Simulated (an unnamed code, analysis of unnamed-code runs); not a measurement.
**Al2O3 (R-3c): N_O, q = +1**

One charge state (+1) of a substitutional impurity in Al2O3 (R-3c), run in a cell of 80 host atoms with 1 O taken out and 1 N put in.

Main program and level: unnamed code; plane-wave PAW DFT, PBE; relaxation and single points of a defect supercell at fixed charge in a uniform background.

## 1. Starting point

The cell holds 80 atoms: 32 Al, 47 O and 1 N. Cell: a = 10.361 Å, b = 10.361 Å, c = 10.361 Å, α = 55.3°, β = 55.3°, γ = 55.3°. It derives from Al2O3 (space group R-3c). Nearest the centre at fractional (0.625, 0.278, 0.472): N49 at 0.00 Å, Al2 at 1.87 Å, Al41 at 1.87 Å, Al53 at 1.99 Å, Al54 at 1.99 Å, O16 at 2.55 Å, O80 at 2.55 Å, O18 at 2.65 Å. The cell carries charge +1.

The host's dielectric constants go in as inputs: (3.29, 3.29, 3.26) for the electrons alone, (9.66, 9.66, 11.75) with the ions, from a response run on this crystal (DFPT, PBEsol) at that run's own cell.

The cell's shortest repeat is 9.6 Å.

The total moment is held at 2 μB.

## 2. Relaxation, PBE

Random displacements of about 0.05 Å break the site symmetry at the start, so that the relaxation can reach a distorted minimum if there is one. Forces are taken at the zone centre alone. The cell holds 1 electron fewer than the neutral one, with a uniform background that keeps it neutral on the whole. The moment is locked at 2 μB to get this spin state; other moments, where tried, are runs of their own.

qp1_M2.relax_smeared/input.yaml reads:

```yaml
crystal:
  lattice:
    - [4.80788353, 2.77583285, 8.7484142]
    - [-4.80788353, 2.77583285, 8.7484142]
    - [0.0, -5.5516657, 8.7484142]
  atoms:
    - { symbol: Al, position: [0.32394385, 0.32394385, 0.32394385] }
    - { symbol: Al, position: [0.42605615, 0.42605615, 0.42605615] }
    - { symbol: Al, position: [0.07394385, 0.07394385, 0.07394385] }
    - { symbol: Al, position: [0.17605615, 0.17605615, 0.17605615] }
    - { symbol: O, position: [0.22192543, 0.02807457, 0.375] }
    - { symbol: O, position: [0.47192543, 0.125, 0.27807457] }
    - { symbol: O, position: [0.02807457, 0.375, 0.22192543] }
    - { symbol: O, position: [0.375, 0.22192543, 0.02807457] }
    - { symbol: O, position: [0.125, 0.27807457, 0.47192543] }
    - { symbol: O, position: [0.27807457, 0.47192543, 0.125] }
    - { symbol: Al, position: [0.32394385, 0.32394385, 0.82394385] }
    - { symbol: Al, position: [0.42605615, 0.42605615, 0.92605615] }
    - { symbol: Al, position: [0.07394385, 0.07394385, 0.57394385] }
    - { symbol: Al, position: [0.17605615, 0.17605615, 0.67605615] }
    - { symbol: O, position: [0.22192543, 0.02807457, 0.875] }
    - { symbol: O, position: [0.47192543, 0.125, 0.77807457] }
    - { symbol: O, position: [0.02807457, 0.375, 0.72192543] }
    - { symbol: O, position: [0.375, 0.22192543, 0.52807457] }
    - { symbol: O, position: [0.125, 0.27807457, 0.97192543] }
    - { symbol: O, position: [0.27807457, 0.47192543, 0.625] }
    - { symbol: Al, position: [0.32394385, 0.82394385, 0.32394385] }
    - { symbol: Al, position: [0.42605615, 0.92605615, 0.42605615] }
    - { symbol: Al, position: [0.07394385, 0.57394385, 0.07394385] }
    - { symbol: Al, position: [0.17605615, 0.67605615, 0.17605615] }
    - { symbol: O, position: [0.22192543, 0.52807457, 0.375] }
    - { symbol: O, position: [0.47192543, 0.625, 0.27807457] }
    - { symbol: O, position: [0.02807457, 0.875, 0.22192543] }
    - { symbol: O, position: [0.375, 0.72192543, 0.02807457] }
    - { symbol: O, position: [0.125, 0.77807457, 0.47192543] }
    - { symbol: O, position: [0.27807457, 0.97192543, 0.125] }
    - { symbol: Al, position: [0.32394385, 0.82394385, 0.82394385] }
    - { symbol: Al, position: [0.42605615, 0.92605615, 0.92605615] }
    - { symbol: Al, position: [0.07394385, 0.57394385, 0.57394385] }
    - { symbol: Al, position: [0.17605615, 0.67605615, 0.67605615] }
    - { symbol: O, position: [0.22192543, 0.52807457, 0.875] }
    - { symbol: O, position: [0.47192543, 0.625, 0.77807457] }
    - { symbol: O, position: [0.02807457, 0.875, 0.72192543] }
    - { symbol: O, position: [0.375, 0.72192543, 0.52807457] }
    - { symbol: O, position: [0.125, 0.77807457, 0.97192543] }
    - { symbol: O, position: [0.27807457, 0.97192543, 0.625] }
    - { symbol: Al, position: [0.82394385, 0.32394385, 0.32394385] }
    - { symbol: Al, position: [0.92605615, 0.42605615, 0.42605615] }
    - { symbol: Al, position: [0.57394385, 0.07394385, 0.07394385] }
    - { symbol: Al, position: [0.67605615, 0.17605615, 0.17605615] }
    - { symbol: O, position: [0.72192543, 0.02807457, 0.375] }
    - { symbol: O, position: [0.97192543, 0.125, 0.27807457] }
    - { symbol: O, position: [0.52807457, 0.375, 0.22192543] }
    - { symbol: O, position: [0.875, 0.22192543, 0.02807457] }
    - { symbol: "N", position: [0.625, 0.27807457, 0.47192543] }
    - { symbol: O, position: [0.77807457, 0.47192543, 0.125] }
    - { symbol: Al, position: [0.82394385, 0.32394385, 0.82394385] }
    - { symbol: Al, position: [0.92605615, 0.42605615, 0.92605615] }
    - { symbol: Al, position: [0.57394385, 0.07394385, 0.57394385] }
    - { symbol: Al, position: [0.67605615, 0.17605615, 0.67605615] }
    - { symbol: O, position: [0.72192543, 0.02807457, 0.875] }
    - { symbol: O, position: [0.97192543, 0.125, 0.77807457] }
    - { symbol: O, position: [0.52807457, 0.375, 0.72192543] }
    - { symbol: O, position: [0.875, 0.22192543, 0.52807457] }
    - { symbol: O, position: [0.625, 0.27807457, 0.97192543] }
    - { symbol: O, position: [0.77807457, 0.47192543, 0.625] }
    - { symbol: Al, position: [0.82394385, 0.82394385, 0.32394385] }
    - { symbol: Al, position: [0.92605615, 0.92605615, 0.42605615] }
    - { symbol: Al, position: [0.57394385, 0.57394385, 0.07394385] }
    - { symbol: Al, position: [0.67605615, 0.67605615, 0.17605615] }
    - { symbol: O, position: [0.72192543, 0.52807457, 0.375] }
    - { symbol: O, position: [0.97192543, 0.625, 0.27807457] }
    - { symbol: O, position: [0.52807457, 0.875, 0.22192543] }
    - { symbol: O, position: [0.875, 0.72192543, 0.02807457] }
    - { symbol: O, position: [0.625, 0.77807457, 0.47192543] }
    - { symbol: O, position: [0.77807457, 0.97192543, 0.125] }
    - { symbol: Al, position: [0.82394385, 0.82394385, 0.82394385] }
    - { symbol: Al, position: [0.92605615, 0.92605615, 0.92605615] }
    - { symbol: Al, position: [0.57394385, 0.57394385, 0.57394385] }
    - { symbol: Al, position: [0.67605615, 0.67605615, 0.67605615] }
    - { symbol: O, position: [0.72192543, 0.52807457, 0.875] }
    - { symbol: O, position: [0.97192543, 0.625, 0.77807457] }
    - { symbol: O, position: [0.52807457, 0.875, 0.72192543] }
    - { symbol: O, position: [0.875, 0.72192543, 0.52807457] }
    - { symbol: O, position: [0.625, 0.77807457, 0.97192543] }
    - { symbol: O, position: [0.77807457, 0.97192543, 0.625] }
  host:
    repeats: [2, 2, 2]
    atoms:
      - { symbol: Al, position: [0.64788771, 0.64788771, 0.64788771] }
      - { symbol: Al, position: [0.85211229, 0.85211229, 0.85211229] }
      # ... 8 more atoms of the perfect host
total_charge: 1
basis:
  ecutwfc: 420
  xc_grid: 2
hamiltonian:
  xc: pbe
  pseudopotentials: { kind: paw, paw: { folder: soft_1 } }
kpoints:
  mp_grid: { grid: [1, 1, 1] }
magnetization:
  spin_polarized: true
  initial_magnetization: 2
  spin_locking: { lock_magnetization: hard }
scf:
  occupations: { method: fermi_dirac, width: 0.01 }
  max_iter: 100
output:
  forces: true
  charged_corrections:
    epsilon: [3.29, 3.29, 3.26]
    static_epsilon: [9.66, 9.66, 11.75]
    defect_position: [0.625, 0.278075, 0.471925]
relax:
  f_tol: 0.01
  max_steps: 80
  random_displacement: { amplitude: 0.05, seed: 6538 }
checkpoint:
  write: "../qp1_M2.relax_smeared.run"
  compress: false
  write_wavefunctions: true
  write_every: 100000
```

The run is started by

```console
> dft run input.yaml --threads 4 --pin off --max-ram 11304MiB --backend cpu --events-out ev --progress --plain --runs-dir out
```

Numbers of over 12 decimals in the logs are rounded to 6 here.

The log of the run:

```text
[... repeated set-up lines and file paths are left out, and long positions are rounded to six places ...]
Engine: dft, aarch64-unknown-linux-gnu
Pseudopotentials: kind: paw
Pseudopotential: Al, paw, valence charge 3, recommended cutoff 420 eV (normal), soft_1/Al.paw
Pseudopotential: O, paw, valence charge 6, recommended cutoff 420 eV (normal), soft_1/O.paw
Pseudopotential: N, paw, valence charge 5, recommended cutoff 420 eV (normal), soft_1/N.paw
Functional definition: PBE
  parameter kappa = 0.804
  parameter beta = 0.066725
  exchange = pbe_x(kappa = kappa, mu = beta*pi^2/3)
  correlation = pbe_c(beta = beta)
Crystal: 80 atoms, lattice volume = 700.532 Å³
Basis set: ecut = 420 eV, 13721 PW (Γ), exchange–correlation on 144×144×144 points (8 copies of the dense FFT grid, shifted against one another)
Bands: 272, of which v1, the nominal top of the filled ones, is band 191 counted from 1 (190 counted from 0)
Symmetry: 1 space group operations
k-points: 1
Non-local potential: Al, projectors of the file, l = 0: 2, l = 1: 2, l = 2: 1
Non-local potential: O, projectors of the file, l = 0: 2, l = 1: 2, l = 2: 1
Non-local potential: N, projectors of the file, l = 0: 2, l = 1: 2, l = 2: 1
PAW form: soft (Blöchl's): semilocal exchange-correlation on the pseudo side does not see the compensation charge
PAW one-centre angular grid: Al, 110 points (default); XC on 64 Gauss nodes
PAW one-centre angular grid: O, 110 points (default); XC on 64 Gauss nodes
PAW one-centre angular grid: N, 110 points (default); XC on 64 Gauss nodes
Initial density: superposition of atomic densities (chi_scale 0.1, normalization cell, long waves kept (reshape's long-wave potential 0.27 eV rms))
Starting moments: Σ|m| = 2 μB on 80 of 80 sites
Initial wavefunctions: pseudopotential atomic-orbital guess
Functional: x = pbe(κ = 0.804, μ = 0.219515), c = pbe(β = 0.066725)
SCF iter   1: F=—  HF=-44409.492590 eV  |F-HF|=—  |Δ(HF+E_count)|=         —  Δρ=6.79e-2 (↑6.79e-2 ↓6.66e-2)  dr2=1.31e2  dr2_m=3.33e-1  M=2.000 μB ∫|m|=2.013 μB  β_m=0.30  ethr=3.10e-3  ⟨swp⟩=6.0  Hψ=2310  notcnv=0  defer=78
preconditioner: auto → Resta (q_TF=auto, 2.466 Å⁻¹)  ε∞=3.4  [insulator: Δε(μ)=0.084 eV  Ē_g=17.880 eV  σ=0.010 eV  W_gap=0.97  n_scr=174 (ndim 8)  ℏωp=27.4 eV  f_vac=0.000  D(μ)=2.96/eV (n_scr^D=8)  ε∞_Penn≈3.4]
spin=Collinear: Resta preconditioning applied to the charge; magnetization (m = ρ↑ − ρ↓) channel mixes plain (no charge-response kernel on spin).
SCF iter   2: F=—  HF=-44382.470919 eV  |F-HF|=—  |Δ(HF+E_count)|=    2.70e1  Δρ=3.34e-2 (↑3.19e-2 ↓3.34e-2)  dr2=2.83e1  dr2_m=5.16e-1  M=2.000 μB ∫|m|=2.064 μB  β_m=0.40  ethr=3.10e-3  ⟨swp⟩=2.0  Hψ=994  notcnv=0  defer=152
SCF iter   3: F=—  HF=-44376.580456 eV  |F-HF|=—  |Δ(HF+E_count)|=    5.89e0  Δρ=2.13e-2 (↑1.59e-2 ↓2.13e-2)  dr2=9.92e0  dr2_m=1.82e-1  M=2.000 μB ∫|m|=2.087 μB  β_m=0.40  ethr=3.10e-3  ⟨swp⟩=6.0  Hψ=790  notcnv=0  defer=152
SCF iter   4: F=—  HF=-44376.224159 eV  |F-HF|=—  |Δ(HF+E_count)|=   3.56e-1  Δρ=1.68e-2 (↑1.01e-2 ↓1.68e-2)  dr2=3.45e0  dr2_m=3.44e-1  M=2.000 μB ∫|m|=2.136 μB  β_m=0.52  ethr=2.60e-3  ⟨swp⟩=3.0  Hψ=643  notcnv=0  defer=150
SCF iter   5: F=—  HF=-44376.239512 eV  |F-HF|=—  |Δ(HF+E_count)|=   1.54e-2  Δρ=1.09e-2 (↑5.91e-3 ↓1.09e-2)  dr2=1.56e0  dr2_m=9.11e-2  M=2.000 μB ∫|m|=2.125 μB  β_m=0.42  ethr=9.04e-4  ⟨swp⟩=3.0  Hψ=704  notcnv=0  defer=150
SCF iter   6: F=—  HF=-44376.071742 eV  |F-HF|=—  |Δ(HF+E_count)|=   1.68e-1  Δρ=4.20e-3 (↑1.77e-3 ↓4.20e-3)  dr2=1.96e-1  dr2_m=2.61e-2  M=2.000 μB ∫|m|=2.129 μB  β_m=0.47  ethr=4.09e-4  ⟨swp⟩=2.0  Hψ=635  notcnv=0  defer=152
SCF iter   7: F=—  HF=-44376.066065 eV  |F-HF|=—  |Δ(HF+E_count)|=   5.68e-3  Δρ=2.33e-3 (↑7.73e-4 ↓2.33e-3)  dr2=4.43e-2  dr2_m=9.93e-3  M=2.000 μB ∫|m|=2.130 μB  β_m=0.62  ethr=5.14e-5  ⟨swp⟩=3.5  Hψ=697  notcnv=0  defer=152
SCF iter   8: F=—  HF=-44376.069506 eV  |F-HF|=—  |Δ(HF+E_count)|=   3.44e-3  Δρ=1.03e-3 (↑4.43e-4 ↓1.03e-3)  dr2=8.35e-3  dr2_m=1.88e-3  M=2.000 μB ∫|m|=2.131 μB  β_m=0.71  ethr=1.16e-5  ⟨swp⟩=3.0  Hψ=698  notcnv=0  defer=152
SCF iter   9: F=—  HF=-44376.071271 eV  |F-HF|=—  |Δ(HF+E_count)|=   1.76e-3  Δρ=5.58e-4 (↑2.36e-4 ↓5.58e-4)  dr2=3.30e-3  dr2_m=3.78e-4  M=2.000 μB ∫|m|=2.133 μB  β_m=0.63  ethr=2.19e-6  ⟨swp⟩=3.0  Hψ=891  notcnv=0  defer=152
SCF iter  10: F=—  HF=-44376.071030 eV  |F-HF|=—  |Δ(HF+E_count)|=   2.41e-4  Δρ=2.15e-4 (↑9.35e-5 ↓2.15e-4)  dr2=5.64e-4  dr2_m=7.25e-5  M=2.000 μB ∫|m|=2.134 μB  β_m=0.66  ethr=8.64e-7  ⟨swp⟩=2.0  Hψ=738  notcnv=0  defer=152
SCF iter  11: F=—  HF=-44376.071528 eV  |F-HF|=—  |Δ(HF+E_count)|=   4.99e-4  Δρ=5.94e-5 (↑3.48e-5 ↓5.94e-5)  dr2=3.95e-5  dr2_m=3.96e-6  M=2.000 μB ∫|m|=2.133 μB  β_m=0.64  ethr=1.48e-7  ⟨swp⟩=2.0  Hψ=832  notcnv=0  defer=152
SCF iter  12: F=—  HF=-44376.071526 eV  |F-HF|=—  |Δ(HF+E_count)|=   1.96e-6  Δρ=2.95e-5 (↑1.56e-5 ↓2.95e-5)  dr2=1.15e-5  dr2_m=1.09e-6  M=2.000 μB ∫|m|=2.133 μB  β_m=0.67  ethr=1.03e-8  ⟨swp⟩=2.5  Hψ=731  notcnv=0  defer=152
SCF iter  13: F=—  HF=-44376.071527 eV  |F-HF|=—  |Δ(HF+E_count)|=   7.24e-7  Δρ=1.97e-5 (↑7.39e-6 ↓1.97e-5)  dr2=4.97e-6  dr2_m=5.07e-7  M=2.000 μB ∫|m|=2.133 μB  β_m=0.63  ethr=3.01e-9  ⟨swp⟩=2.0  Hψ=682  notcnv=0  defer=152
SCF iter  14: F=-44376.071527 eV  HF=-44376.071527 eV  |F-HF|=3.17e-7  |Δ(HF+E_count)|=   1.20e-7  Δρ=6.73e-6 (↑4.36e-6 ↓6.73e-6)  dr2=6.38e-7  dr2_m=4.50e-8  M=2.000 μB ∫|m|=2.133 μB  ethr=6.54e-10  ⟨swp⟩=3.0  Hψ=1223  notcnv=0
SCF 1 converged in 14 iterations: F = -44376.071527 eV  dr2 = 6.38e-7
  greatest PAW one-centre occupation: 0.860 electrons in one spin orbital (limit 2), on the O atom at site 46 (counted from 0), in its partial waves of l = 0
relax step   1: F+E_penalty+E_count = -44376.07152656 eV  Δ(F+E_penalty+E_count) = +0.000e0 eV  max|allowed force component| = 1.898e0 eV/Å  Δτ_max = 0.0000 Å  (14 SCF iters, dr2 threshold 2.50e-6 eV, accepted)
[... the SCF cycles and remarks between the steps are left out from here to the last step ...]
relax step   2: F+E_penalty+E_count = -44377.44788400 eV  Δ(F+E_penalty+E_count) = -1.376e0 eV  max|allowed force component| = 1.443e0 eV/Å  Δτ_max = 0.0576 Å  (6 SCF iters, dr2 threshold 1.00e-4 eV, accepted)
relax step   3: F+E_penalty+E_count = -44378.23201141 eV  Δ(F+E_penalty+E_count) = -7.841e-1 eV  max|allowed force component| = 3.156e-1 eV/Å  Δτ_max = 0.1214 Å  (6 SCF iters, dr2 threshold 1.00e-4 eV, accepted)
relax step   4: F+E_penalty+E_count = -44378.27393300 eV  Δ(F+E_penalty+E_count) = -4.192e-2 eV  max|allowed force component| = 1.746e-1 eV/Å  Δτ_max = 0.0276 Å  (6 SCF iters, dr2 threshold 6.23e-6 eV, accepted)
relax step   5: F+E_penalty+E_count = -44378.28301878 eV  Δ(F+E_penalty+E_count) = -9.086e-3 eV  max|allowed force component| = 3.795e-2 eV/Å  Δτ_max = 0.0091 Å  (6 SCF iters, dr2 threshold 1.91e-6 eV, accepted)
relax step   6: F+E_penalty+E_count = -44378.28359999 eV  Δ(F+E_penalty+E_count) = -5.812e-4 eV  max|allowed force component| = 1.390e-2 eV/Å  Δτ_max = 0.0044 Å  (7 SCF iters, accepted)
SCF iter   1: F=—  HF=-44378.283076 eV  |F-HF|=—  |Δ(HF+E_count)|=         —  Δρ=7.76e-5 (↑7.05e-5 ↓7.76e-5)  dr2=5.23e-5  dr2_m=1.98e-5  M=2.000 μB ∫|m|=2.114 μB  β_m=0.30  ethr=1.39e-7  ⟨swp⟩=4.0  Hψ=1173  notcnv=0  defer=153
SCF iter   2: F=—  HF=-44378.283612 eV  |F-HF|=—  |Δ(HF+E_count)|=   5.36e-4  Δρ=5.46e-5 (↑4.97e-5 ↓5.46e-5)  dr2=2.24e-5  dr2_m=1.08e-5  M=2.000 μB ∫|m|=2.114 μB  β_m=0.62  ethr=1.37e-8  ⟨swp⟩=2.0  Hψ=628  notcnv=0  defer=153
SCF iter   3: F=—  HF=-44378.283622 eV  |F-HF|=—  |Δ(HF+E_count)|=   9.68e-6  Δρ=1.35e-5 (↑6.68e-6 ↓1.35e-5)  dr2=1.06e-6  dr2_m=4.05e-7  M=2.000 μB ∫|m|=2.114 μB  β_m=0.68  ethr=5.86e-9  ⟨swp⟩=2.5  Hψ=680  notcnv=0  defer=153
SCF iter   4: F=—  HF=-44378.283622 eV  |F-HF|=—  |Δ(HF+E_count)|=   3.64e-7  Δρ=6.39e-6 (↑3.53e-6 ↓6.39e-6)  dr2=3.89e-7  dr2_m=7.14e-8  M=2.000 μB ∫|m|=2.114 μB  β_m=0.69  ethr=2.77e-10  ⟨swp⟩=2.0  Hψ=739  notcnv=0  defer=153
iter 5 did not close the SCF: its close was put off for a magnetic moment that had not settled (scf_convergence_deferred on its scf_iter line)
SCF iter   5: F=-44378.283622 eV  HF=-44378.283622 eV  |F-HF|=1.28e-8  |Δ(HF+E_count)|=   2.88e-9  Δρ=1.62e-6 (↑1.24e-6 ↓1.62e-6)  dr2=2.45e-8  dr2_m=5.26e-9  M=2.000 μB ∫|m|=2.114 μB  β_m=0.66  ethr=2.62e-11  ⟨swp⟩=2.0  Hψ=1609  notcnv=0
SCF iter   6: F=-44378.283622 eV  HF=-44378.283622 eV  |F-HF|=3.06e-10  |Δ(HF+E_count)|=  8.73e-11  Δρ=4.67e-7 (↑3.65e-7 ↓4.67e-7)  dr2=1.75e-9  dr2_m=6.53e-10  M=2.000 μB ∫|m|=2.114 μB  ethr=6.41e-12  ⟨swp⟩=1.0  Hψ=1315  notcnv=0
SCF 7 converged in 6 iterations: F = -44378.283622 eV  dr2 = 1.75e-9
relax step   7: F+E_penalty+E_count = -44378.28362220 eV  Δ(F+E_penalty+E_count) = -2.222e-5 eV  max|allowed force component| = 1.735e-3 eV/Å  Δτ_max = 0.0020 Å  (6 SCF iters, accepted)
NSCF: frozen V_eff on 1 k-points
the band table was solved once a step of the walk had ended and its energy, with any forces and stress, was formed, with the checks that follow a solve (2609 applications of the Hamiltonian). They found nothing against the state; [...]
SCF converged after 6 iterations
Stability checked in part: among states of this total moment the steps that led to this state did not find it unstable. No probe was made; neither looks for a lower state of another moment (fixed_total_moment; see scf.lower_state_search)
Magnetization: 2.0000 μB (192.0000 up, 190.0000 down)
Absolute magnetization: 2.1152 μB (∫|ρ↑−ρ↓|, with the PAW one-centre terms)
Spin contamination: 0.0052 ħ² per cell (⟨S²⟩ above its minimum at these occupations)
Per-site moments (μB) at R_I (Å): [(-6.327507392748189e-5, 0.765668), (-0.00124213, 0.765370), (-4.5313004029790354e-5, 0.771850), [... 77 left out ...]
Free energy (F): -44378.283622 eV
Harris-Foulkes:  -44378.283622 eV  (|F-HF|=3.06e-10)
Internal energy: -44378.283622 eV  (E = F + TS)
E sigma→0 (E₀):  -44378.283622 eV
Fermi energy:    7.769580 (↑ 10.306779, ↓ 7.769574) eV
--- Per-component energies (eV) ---
  E_band       = 410.344324
  E_kinetic    = 9033.166084
  E_local      = -15778.372004  (includes V_loc(G=0)·N_el)
  E_nonlocal   = 2784.075232
  E_hartree    = 5986.582279
  E_xc         = -4703.102692
  E_vxc        = -5402.972121  (∫ρ·V_xc dr)
  E_paw        = -22820.269144  (= ΣΔE_a)
  E_vpaw       = -2198.755977  (= ΣTr[D̂ρ^β])
  E_aug_tail   = 0.037977  (compensation charges beyond the density's cutoff)
  E_ewald      = -18880.401354
  E_smearing   = -0.000000  (= −TS)
  E_closure    = -0.000000  (closes the sum)
  E_deformation_potential = 18.155088  (in the stress; not in F)
  Σ components = -44378.283622   (vs F -44378.283622, Δ=0.00e0)
--- Forces (eV/Å), atoms counted from 1 ---
  atom   1  Al    -0.00000096     0.00090538    -0.00032563
  atom   2  Al    -0.00058944     0.00109556    -0.00036473
  [... 13 atoms left out ...]
  atom  16  O     -0.00077486    -0.00044894    -0.00024196
  [... 1 atom left out ...]
  atom  18  O     -0.00017096     0.00023659    -0.00059294
  [... 22 atoms left out ...]
  atom  41  Al     0.00022722     0.00104074     0.00031445
  [... 7 atoms left out ...]
  atom  49  N     -0.00074427    -0.00171806     0.00023258
  [... 3 atoms left out ...]
  atom  53  Al     0.00027985     0.00146901     0.00000255
  atom  54  Al     0.00041894    -0.00092825     0.00015104
  [... 3 atoms left out ...]
  atom  58  O     -0.00015785     0.00007471     0.00033884
  [... 6 atoms left out ...]
  atom  65  O      0.00140235    -0.00051838     0.00096976
  [... 14 atoms left out ...]
  atom  80  O      0.00094446    -0.00034866     0.00027220
  max |Σ_I F_I| component: 2.67e-5 eV/Å
--- Charged-cell corrections in eV (Makov–Payne, q = +1.000 e, ε = [9.660, 9.660, 11.750]) ---
  F (periodic)     = -44378.283622  (uncorrected; the corrections below are reported, never added to it)
  E_corr1          = +0.227064  (monopole, q²α_M/2ε̄L, of the cell on which ε is isotropic)
  F Makov-Payne    = -44378.056558  (F + E_corr1; no measured alignment; for a localised charge, not one spread in a band: unchecked)
  no potential alignment in this run, which stands beside a crystal: run the host's input off dft write-host-input, and read the two finished runs by dft place-levels (neither reads a slab, a wire or a sheet, whose cell leaves a vacuum)
--- Band table (eV) ---
  k-point 0 ↑: bands = ["-11.6490", "-10.7426", "-10.6979", "-10.6509", [... 264 left out ...] "20.1513", "20.2222", "20.2479", "20.3449"]
  k-point 0 ↓: bands = ["-11.6275", "-10.7240", "-10.6736", "-10.6247", [... 264 left out ...] "20.1787", "20.2297", "20.2820", "20.3516"]
--- Relaxed structure (7 steps of the walk, 7 accepted, 0 SCFs on fresh bases) ---
  F+E_penalty+E_count = -44378.28362220 eV   max|allowed force component| = 1.735e-3 eV/Å
  atoms:
    - { symbol: Al, position: [0.322092, 0.321519, 0.324295] }
    - { symbol: Al, position: [0.411005, 0.433073, 0.425702] }
    [... 13 atoms left out ...]
    - { symbol: O, position: [0.474520, 0.127281, 0.772556] }
    [... 1 atom left out ...]
    - { symbol: O, position: [0.372073, 0.221478, 0.529169] }
    [... 22 atoms left out ...]
    - { symbol: Al, position: [0.838395, 0.324811, 0.317407] }
    [... 7 atoms left out ...]
    - { symbol: N, position: [0.624730, 0.295407, 0.455033] }
    [... 3 atoms left out ...]
    - { symbol: Al, position: [0.566220, 0.067707, 0.580044] }
    - { symbol: Al, position: [0.683168, 0.170473, 0.682788] }
    [... 3 atoms left out ...]
    - { symbol: O, position: [0.877319, 0.221338, 0.529019] }
    [... 6 atoms left out ...]
    - { symbol: O, position: [0.723009, 0.528031, 0.375096] }
    [... 14 atoms left out ...]
    - { symbol: O, position: [0.774877, 0.977955, 0.623211] }
```

Elapsed: 76 s, on 4 threads of Arm Neoverse V1, shared host; peak memory 1.5 GiB; 4.8 min of CPU time.

[end of part 1 of 2]

[Logs are printed without paths, hosts, clocks, repeated set-up lines and the standing remarks that a program may print on its own settings, such as how far it seeks lower states.]

[Hosts, paths, dates, database ids (printed as entryN), source tags and the programs' standing remarks are cut or masked in the printed files.]

[A defect's name tells the site on which it was built; relaxed atoms can leave that site.]

[For some hosts the program warned that the k-mesh of the response run may be too coarse for force constants and the static dielectric constant; such warnings are not shown here.]
